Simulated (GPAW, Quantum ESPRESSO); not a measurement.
Consider Na2S (Fm-3m).

```xyz
3
Lattice="0.0000 3.2735 3.2735 3.2735 0.0000 3.2735 3.2735 3.2735 0.0000" Properties=species:S:1:pos:R:3 pbc="T T T"
S     0.0000    0.0000    0.0000
Na    4.9102    4.9102    4.9102
Na    1.6367    1.6367    1.6367
```

Absorber: atom 1, with 8 Na at 2.83 Å (cubic, site symmetry m-3m). Method: Quantum ESPRESSO XSpectra, LDA, full core hole (charged cell), 12-atom cell with 6.5 Å between holes, 4×4×4 k points, dipole transitions, Lorentzian half width 0.3 eV up to 4 eV, rising linearly to 2.5 eV at 25 eV (counted from xe0, 0.9 eV below the zero used here).

The database entry behind the starting cell differs from later determinations by our own check (about 0.15 % long), so it need not match the best structure at ambient conditions.

**Question.** Predict the near-edge structure at the S K edge.

Main maxima up to 24 eV above the zero (height): 4.5 eV (1.89), 10.4 eV (1.37) and 14.7 eV (1.12). A K edge sees empty p states on the absorber. The total-energy difference plus the lowest empty eigenvalue puts the zero at 2473.44 eV. One term is added: -16.82 eV, since the hole is spin-paired here and a spin-polarised one costs that much less in the free atom (computed apart). The photon energy is then 2456.62 eV. The functional and the charged cell's background leave an error in such absolute values: in the free atom LDA prices this hole 9.1 eV below PBE (computed apart), and PBE is itself good to a few eV.

The S K spectrum (energy from the lowest empty level; intensity scaled to a mean of 1 over the first 20 eV; the points at xe0, where the cut of filled states can leave a spike, are interpolated):

```tsv
E (eV)	intensity
-2.0	0.03
-1.4	0.04
-0.8	0.05
-0.2	0.07
0.4	0.13
1.0	0.27
1.6	0.52
2.2	0.90
2.8	0.91
3.4	1.20
4.0	1.71
4.6	1.88
5.2	1.55
5.8	0.99
6.4	0.73
7.0	0.71
7.6	0.73
8.2	0.81
8.8	0.93
9.4	1.11
10.0	1.32
10.6	1.36
11.2	1.28
11.8	1.17
12.4	1.09
13.0	1.06
13.6	1.07
14.2	1.10
14.8	1.12
15.4	1.07
16.0	1.01
16.6	0.97
17.2	0.95
17.8	0.93
18.4	0.92
19.0	0.91
19.6	0.89
20.2	0.86
20.8	0.82
21.4	0.79
22.0	0.76
22.6	0.73
23.2	0.71
23.8	0.69
24.4	0.68
25.0	0.69
25.6	0.70
26.2	0.74
26.8	0.78
27.4	0.83
28.0	0.87
28.6	0.91
29.2	0.95
29.8	0.97
30.4	0.99
31.0	1.00
31.6	1.00
```

Lifetime broadening is put in by hand, and intensities beyond about 20 eV depend on it and on the partial waves; weight that the partial waves miss at high energy is lost. The structure is a published determination, not relaxed.

What the underlying runs cost (LDA, Na2S, cutoff 62 Ry), on shared hosts:

| program | run | atoms | k-mesh | core hole | hardware | wall time |
| --- | --- | --- | --- | --- | --- | --- |
| Quantum ESPRESSO's pw.x | SCF | 3 | 7×7×7 | – | 4 MPI ranks of Arm Neoverse V1 | 6.2 s |
| Quantum ESPRESSO's pw.x | SCF | 12 | 3×3×3 | FCH | 4 MPI ranks of Arm Neoverse V1 | 19 s |
| Quantum ESPRESSO's xspectra.x | a stored spectrum broadened anew | 12 | 4×4×4 | FCH | 1 thread of Arm Neoverse V1 | 1.7 s |

Each time is that of one step. Some steps read the files of earlier runs, which need not all be listed here.

[Banner, clock and machine lines of the logs are left out without a mark of their own.]

[Logs are printed without paths, hosts, clocks, repeated set-up lines and the standing remarks that a program may print on its own settings, such as how far it seeks lower states.]

[Hosts, paths, dates, database ids (printed as entryN), source tags and the programs' standing remarks are cut or masked in the printed files.]

[Lists of maxima count a maximum above −3 eV only where it reaches 4 % of the highest in the window and stands out from its surroundings by 2 % of it (1.5 % where it reaches 55 %); shoulders and weaker maxima are passed over, and of the rest the first, up to two pre-edge ones and the few strongest are named.]

[This study's Quantum ESPRESSO runs used version 7.5.]
